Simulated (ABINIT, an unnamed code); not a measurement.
# Aluminum (Fm-3m): phonons and their coupling to the electrons, part 3 of 5

Aim: phonons of metallic Aluminum (Fm-3m) and how strongly they couple to the electrons.

ABINIT 10.8.3; DFT PBE, scalar-relativistic, plane waves, PseudoDojo norm-conserving pseudopotentials.

So far. Step 6 (Interpolated phonon bands): All branches are real along the path. Step 7 (Sums over the zone): At 300 K the heat capacity has reached 91 % of the Dulong-Petit value. The relaxed cell has a = 4.035 Å (conventional setting).

## 9. Coupling on the Fermi surface

The double-delta sum over the Fermi surface is done by tetrahedra, which need no width.

File eph.abi:

```
# electron-phonon driver
optdriver 7
eph_task 1
getwfk_filepath "nscfo_WFK"
getddb_filepath "all_DDB"
getdvdb_filepath "all_DVDB"
ddb_ngqpt 4 4 4
eph_intmeth 2
eph_fsewin 0.15
symdynmat 0
dipdip 0
dipquad 0
quadquad 0
ph_ngqpt 12 12 12
ph_nqshift 1
ph_qshift 0.0 0.0 0.0
ph_intmeth 1
ph_smear 3.0 meV
ph_ndivsm 8
ph_nqpath 3
ph_qpath 
    0.0 0.0 0.0
    0.5 0.0 0.5
    0.625 0.25 0.625
prtphdos 0

# basis, mesh and filling
ecut 16.0
ngkpt 32 32 32
nshiftk 1
shiftk 0.0 0.0 0.0
istwfk *1
occopt 7
tsmear 0.01
nband 6
nstep 100
diemac 1000000.0
prtebands 0
prtgsr 0

# cell and atoms
acell 3*1.0 Angstrom
rprim 
    0.0 2.017713913 2.017713913
    2.017713913 0.0 2.017713913
    2.017713913 2.017713913 0.0
ntypat 1
znucl 13
natom 1
typat 1
xred 
    0.0 0.0 0.0
pp_dirpath "./pseudo"
pseudos "Al.upf"
```

Run with:

```sh
$ mrgdv merge all_DVDB dfpt_gammao_POT1 dfpt_qo_DS1_POT1 dfpt_qo_DS1_POT2 dfpt_qo_DS2_POT1 dfpt_qo_DS2_POT2 dfpt_qo_DS3_POT1 dfpt_qo_DS4_POT1 dfpt_qo_DS4_POT2 dfpt_qo_DS4_POT3 dfpt_qo_DS5_POT1 dfpt_qo_DS5_POT3 dfpt_qo_DS6_POT1 dfpt_qo_DS7_POT1 dfpt_qo_DS7_POT2
$ OMP_NUM_THREADS=1 mpirun -n 4 abinit eph.abi > eph.log
```

eph.abo, the main output file:

```text
[banners, grids, parts of the stress and lines that vanish by symmetry left out]
- input  file    -> eph.abi
- output file    -> eph.abo
- root for input  files -> ephi
- root for output files -> epho

 Symmetries : space group Fm -3 m (#225); Bravais cF (face-center cubic)
================================================================================
 Values of the parameters that define the memory need of the present run
     intxc =       0    ionmov =       0      iscf =       7    lmnmax =       6
     lnmax =       6     mgfft =      20  mpssoang =       3    mqgrid =    3001
     natom =       1  nloc_mem =       1    nspden =       1   nspinor =       1
    nsppol =       1      nsym =      48    n1xccc =    2501    ntypat =       1
    occopt =       7   xclevel =       2
-    mband =           6        mffmem =           1         mkmem =         225
       mpw =         349          nfft =        8000          nkpt =         897
================================================================================
================================================================================

--------------------------------------------------------------------------------
------------- Echo of variables that govern the present computation ------------
--------------------------------------------------------------------------------
-
- outvars: echo of selected default values
-   iomode0 =  0 , fftalg0 =312 , wfoptalg0 =  0
-
- outvars: echo of global parameters not present in the input file
-  max_nthreads =    1
-
 -outvars: echo values of preprocessed input variables --------
            acell      1.8897261259E+00  1.8897261259E+00  1.8897261259E+00 Bohr
              amu      2.69815390E+01
        ddb_ngqpt        4    4    4
           dipdip           0
          dipquad           0
             ecut      1.60000000E+01 Hartree
       eph_fsewin      1.50000000E-01 Hartree
-          fftalg         312
           istwfk        1    0    0    0    0    0    0    0    0    0
                         0    0    0    0    0    0    1    0    0    0
                         0    0    0    0    0    0    0    0    0    0
                         0    0    0    0    0    0    0    0    0    0
                         0    0    0    0    0    0    0    0    0    0
                       outvar_i_n : Printing only first  50 k-points.
              ixc     -101130
              kpt      0.00000000E+00  0.00000000E+00  0.00000000E+00
                       3.12500000E-02  0.00000000E+00  0.00000000E+00
                       6.25000000E-02  0.00000000E+00  0.00000000E+00
                       9.37500000E-02  0.00000000E+00  0.00000000E+00
                       [...]
                       outvar_i_n : Printing only first  50 k-points.
         kptrlatt       32    0    0      0   32    0      0    0   32
          kptrlen      1.72553365E+02
P           mkmem         225
            natom           1
            nband           6
            ngfft          20      20      20
             nkpt         897
            nstep         100
             nsym          48
           ntypat           1
              occ      2.000000  1.000000  0.000000  0.000000  0.000000  0.000000
                       2.000000  1.000000  0.000000  0.000000  0.000000  0.000000
                       2.000000  1.000000  0.000000  0.000000  0.000000  0.000000
                       2.000000  1.000000  0.000000  0.000000  0.000000  0.000000
                       [...]
                       prtocc : prtvol=0, do not print more k-points.
           occopt           7
        optdriver           7
       ph_intmeth        1
        ph_ndivsm           8
         ph_ngqpt       12   12   12
        ph_nqpath           3
         ph_smear      1.10247967E-04 Hartree
        prtebands           0
           prtgsr           0
         prtphdos           0
         quadquad           0
            rprim      0.0000000000E+00  2.0177139130E+00  2.0177139130E+00
                       2.0177139130E+00  0.0000000000E+00  2.0177139130E+00
                       2.0177139130E+00  2.0177139130E+00  0.0000000000E+00
          spgroup         225
        symdynmat        0
           symrel      1  0  0   0  1  0   0  0  1      -1  0  0   0 -1  0   0  0 -1
                       0 -1  1   0 -1  0   1 -1  0       0  1 -1   0  1  0  -1  1  0
                      -1  0  0  -1  0  1  -1  1  0       1  0  0   1  0 -1   1 -1  0
                       0  1 -1   1  0 -1   0  0 -1       0 -1  1  -1  0  1   0  0  1
                       [...]
            typat      1
              wtk        0.00003    0.00024    0.00024    0.00024    0.00024    0.00024
                         0.00024    0.00024    0.00024    0.00024    0.00024    0.00024
                         0.00024    0.00024    0.00024    0.00024    0.00012    0.00018
                         0.00073    0.00073    0.00073    0.00073    0.00073    0.00073
                       [...]
                       outvars : Printing only first  50 k-points.
            znucl       13.00000

================================================================================

 chkinp: Checking input parameters for consistency.

================================================================================
== DATASET  1 ==================================================================
-   mpi_nproc: 4, omp_nthreads: 1 (-1 if OMP is not activated)

--- !DatasetInfo
iteration_state: {dtset: 1, }
dimensions: {natom: 1, nkpt: 897, mband: 6, nsppol: 1, nspinor: 1, nspden: 1, mpw: 349, }
cutoff_energies: {ecut:  16.0, pawecutdg:  -1.0, }
electrons: {nelect:   3.00000000E+00, charge:   0.00000000E+00, occopt:   7.00000000E+00, tsmear:   1.00000000E-02, }
meta: {optdriver: 7, eph_task: 1, }
...

 mkfilename: getwfk from: nscfo_WFK

 mkfilename: getddb from: all_DDB

 mkfilename: getdvdb from: all_DVDB

- Reading GS states from WFK file: nscfo_WFK
- Reading DDB from file: all_DDB
- Reading DVDB from file: all_DVDB

  ==== Info on the Cryst% object ====
 Real(R)+Recip(G) space primitive vectors, cartesian coordinates (Bohr,Bohr^-1):
 R(1)=  0.0000000  3.8129267  3.8129267  G(1)= -0.1311329  0.1311329  0.1311329
 R(2)=  3.8129267  0.0000000  3.8129267  G(2)=  0.1311329 -0.1311329  0.1311329
 R(3)=  3.8129267  3.8129267  0.0000000  G(3)=  0.1311329  0.1311329 -0.1311329
 Unit cell volume ucvol=  1.1086778E+02 bohr^3
 Angles (23,13,12)=  6.00000000E+01  6.00000000E+01  6.00000000E+01 degrees
 Time-reversal symmetry is present
 Reduced atomic positions [iatom, xred, symbol]:
    1)    0.0000000  0.0000000  0.0000000  Al

 DDB file with 8 blocks has been read.
- Cannot find dielectric tensor and Born effective charges in DDB file: all_DDB
 Values initialized with zeros.
- Cannot find quadrupole tensor in DDB file: all_DDB
 Values initialized with zeros.
       Homogeneous q point set in the B.Z.
 Grid q points  :       64
  1)   0.00000000E+00  0.00000000E+00  0.00000000E+00
  2)   2.50000000E-01  0.00000000E+00  0.00000000E+00
  3)   5.00000000E-01  0.00000000E+00  0.00000000E+00
  4)  -2.50000000E-01  0.00000000E+00  0.00000000E+00
  5)   0.00000000E+00  2.50000000E-01  0.00000000E+00
  6)   2.50000000E-01  2.50000000E-01  0.00000000E+00
  7)   5.00000000E-01  2.50000000E-01  0.00000000E+00
  8)  -2.50000000E-01  2.50000000E-01  0.00000000E+00
  9)   0.00000000E+00  5.00000000E-01  0.00000000E+00
 10)   2.50000000E-01  5.00000000E-01  0.00000000E+00
 11)   5.00000000E-01  5.00000000E-01  0.00000000E+00
 12)  -2.50000000E-01  5.00000000E-01  0.00000000E+00
 13)   0.00000000E+00 -2.50000000E-01  0.00000000E+00
 14)   2.50000000E-01 -2.50000000E-01  0.00000000E+00
[...]
58)   2.50000000E-01  5.00000000E-01 -2.50000000E-01
 59)   5.00000000E-01  5.00000000E-01 -2.50000000E-01
 60)  -2.50000000E-01  5.00000000E-01 -2.50000000E-01
 61)   0.00000000E+00 -2.50000000E-01 -2.50000000E-01
 62)   2.50000000E-01 -2.50000000E-01 -2.50000000E-01
 63)   5.00000000E-01 -2.50000000E-01 -2.50000000E-01
 64)  -2.50000000E-01 -2.50000000E-01 -2.50000000E-01

 The interatomic forces have been obtained

--- Pseudopotential description ------------------------------------------------
- pspini: atom type   1  psp file is ./pseudo/Al.upf

   1.22442163E+01                                ecore*ucvol(ha*bohr**3)
--------------------------------------------------------------------------------

 Linear tetrahedron method.
 Mesh step:  10.0 (meV) with npts: 3373
 From emin:  -4.6 to emax:  29.1 (eV)
 Number of k-points in the IBZ: 897
 Fermi level:   6.99492481E+00 (eV)
 Total electron DOS at Fermi level in states/eV:   3.87864877E-01
 Total number of electrons at eF:    3.0

- Writing electron DOS to file: epho_EDOS

 ==== Fermi surface info ====
 FS integration done with tetrahedron method
 Total number of k-points in the full mesh: 32768
 For spin: 1
    Number of BZ k-points close to the Fermi surface: 28099 [ 85.8 %]
    Maximum number of bands crossing the Fermi level: 4
    min band: 1
    Max band: 4

 q-point =    0.000000E+00    0.000000E+00    0.000000E+00
 Mode number    Frequency (Ha)  Linewidth (Ha)  Lambda(q,n)
    1        0.000000E+00    0.000000E+00    0.000000E+00
    2        0.000000E+00    0.000000E+00    0.000000E+00
    3        0.000000E+00    0.000000E+00    0.000000E+00

 q-point =    2.500000E-01    0.000000E+00    0.000000E+00
 Mode number    Frequency (Ha)  Linewidth (Ha)  Lambda(q,n)
    1        5.061212E-04    4.506904E-07    5.306256E-02
    2        5.061212E-04    4.506903E-07    5.306255E-02
    3        1.047705E-03    6.454119E-06    1.773281E-01

 q-point =    5.000000E-01    0.000000E+00    0.000000E+00
 Mode number    Frequency (Ha)  Linewidth (Ha)  Lambda(q,n)
    1        6.357079E-04    1.107691E-06    8.266517E-02
    2        6.357079E-04    1.107691E-06    8.266513E-02
    3        1.471348E-03    1.658213E-05    2.310086E-01

 q-point =    2.500000E-01    2.500000E-01    0.000000E+00
 Mode number    Frequency (Ha)  Linewidth (Ha)  Lambda(q,n)
    1        6.319416E-04    1.671937E-06    1.262656E-01
    2        6.319416E-04    1.671937E-06    1.262656E-01
    3        1.097048E-03    1.269157E-05    3.180409E-01

 q-point =    5.000000E-01    2.500000E-01    0.000000E+00
 Mode number    Frequency (Ha)  Linewidth (Ha)  Lambda(q,n)
    1        7.870760E-04    2.161750E-06    1.052425E-01
    2        1.007585E-03    3.054003E-06    9.072469E-02
[...]
q-point =   -2.500000E-01    2.500000E-01    0.000000E+00
 Mode number    Frequency (Ha)  Linewidth (Ha)  Lambda(q,n)
[...]
3        1.255764E-03    1.390135E-05    2.658641E-01

 q-point =    5.000000E-01    5.000000E-01    0.000000E+00
 Mode number    Frequency (Ha)  Linewidth (Ha)  Lambda(q,n)
    1        8.977750E-04    3.188303E-06    1.193009E-01
    2        8.977750E-04    3.188303E-06    1.193009E-01
    3        1.467460E-03    1.099284E-05    1.539558E-01

 q-point =   -2.500000E-01    5.000000E-01    2.500000E-01
 Mode number    Frequency (Ha)  Linewidth (Ha)  Lambda(q,n)
    1        9.910166E-04    2.277580E-06    6.994084E-02
    2        1.227841E-03    8.739326E-06    1.748286E-01
    3        1.227841E-03    8.739324E-06    1.748286E-01

 lambda=   0.3964

== END DATASET(S) ==============================================================
================================================================================

 -outvars: echo values of variables after computation
            acell      1.8897261259E+00  1.8897261259E+00  1.8897261259E+00 Bohr
           etotal      0.0000000000E+00
            fcart      0.0000000000E+00  0.0000000000E+00  0.0000000000E+00
           strten      0.0000000000E+00  0.0000000000E+00  0.0000000000E+00
================================================================================
```

This step gave:

```yaml
electron_phonon_coupling_constant: 0.3964
density_of_states_at_the_fermi_level: 0.3879 states/eV/cell
logarithmic_mean_frequency_weighted_by_the_coupling: 326.7 K
```

Couplings of single modes at the solved wavevectors; frequencies and widths converted from Hartree. Mode couplings:

```tsv
q (fractions)	mode	frequency (cm⁻¹)	lambda	linewidth (GHz)
0.25 0 0	1	111.1	0.0531	2.97
0.25 0 0	2	111.1	0.0531	2.97
0.25 0 0	3	229.9	0.1773	42.47
0.5 0 0	1	139.5	0.0827	7.29
0.5 0 0	2	139.5	0.0827	7.29
0.5 0 0	3	322.9	0.231	109.1
0.25 0.25 0	1	138.7	0.1263	11
0.25 0.25 0	2	138.7	0.1263	11
0.25 0.25 0	3	240.8	0.318	83.51
0.5 0.25 0	1	172.7	0.1052	14.22
0.5 0.25 0	2	221.1	0.0907	20.09
0.5 0.25 0	3	293.8	0.1864	72.88
-0.25 0.25 0	1	154.8	0.0259	2.81
-0.25 0.25 0	2	216.2	0.1435	30.4
-0.25 0.25 0	3	275.6	0.2659	91.47
0.5 0.5 0	1	197	0.1193	20.98
0.5 0.5 0	2	197	0.1193	20.98
0.5 0.5 0	3	322.1	0.154	72.33
-0.25 0.5 0.25	1	217.5	0.0699	14.99
-0.25 0.5 0.25	2	269.5	0.1748	57.5
-0.25 0.5 0.25	3	269.5	0.1748	57.5
```

ω_log is not in the output file: it is worked out here from the mode couplings with the weights of the stars. The run also writes an interpolated α²F; it is smeared by 3 meV, which distorts soft spectra, and is not used here.

λ sums to 0.40 on the q mesh, where the acoustic modes at Γ count as zero; the strongest single coupling, 0.32, is that of mode 3 at q = (0.25 0.25 0) (the Gaussian sums give totals of 0.39 and 0.40).

(Continued in part 4 of 5.)

[Host names and launcher messages were left out of these logs when they were recorded.]

[Logs are printed without paths, hosts, clocks, repeated set-up lines and the standing remarks that a program may print on its own settings, such as how far it seeks lower states.]

[Hosts, paths, dates, database ids (printed as entryN), source tags and the programs' standing remarks are cut or masked in the printed files.]
